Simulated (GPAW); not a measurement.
Planning a run of GPAW 26.7.0 on ZnSe (Stilleite). The input:

```python
import json
import numpy as np
from gpaw.mpi import world
from gpaw.response.g0w0 import G0W0

gw = G0W0('full.gpw',
    filename='gw',
    kpts=[0],
    bands=(7, 11),
    ecut=90,
    nbands=88,
    integrate_gamma='WS',
    ppa=True)
gw.calculate()
res = {mode: {k: v for k, v in r.items() if k != 'sigma_eskwn'}
       for mode, r in gw.all_results.items()}

if world.rank == 0:
    with open('result.json', 'w') as f:
        json.dump(res, f, default=lambda x: x.tolist())
```

```sh
mpirun -n 4 gpaw python run.py
```

The stored states that it reads are on a 6×6×6 mesh. Symmetry: F-43m, No. 216, cubic system. Conventional cell: a = 5.668 Å, b = 5.668 Å, c = 5.668 Å, α = 90.00°, β = 90.00°, γ = 90.00°. Nearest to Zn lie 4 Se at 2.45 Å. Nearest to Se lie 4 Zn at 2.45 Å. Farther neighbours and most contacts between anions are not listed.

Question: How long will it take on 4 MPI ranks of Intel Xeon Platinum 8259CL at 2.50GHz (Skylake/Cascade Lake), shared host, and how much memory?

It took 3 min; on shared hardware allow 91 s to 6.1 min. Peak host memory was 1.8 GiB.

The screening grows as filled bands × empty bands × pairs of k points, times the square of the screening basis for the matrix.

[Paths, hosts, dates, memory and timing lines, banners, echoed tables and standing remarks are left out of the program output.]

[Logs are printed without paths, hosts, clocks, repeated set-up lines and the standing remarks that a program may print on its own settings, such as how far it seeks lower states.]

[Runs of the session that timed out or met a known fault of the program may be left out.]

[Hosts, paths, dates, database ids (printed as entryN), source tags and the programs' standing remarks are cut or masked in the printed files.]
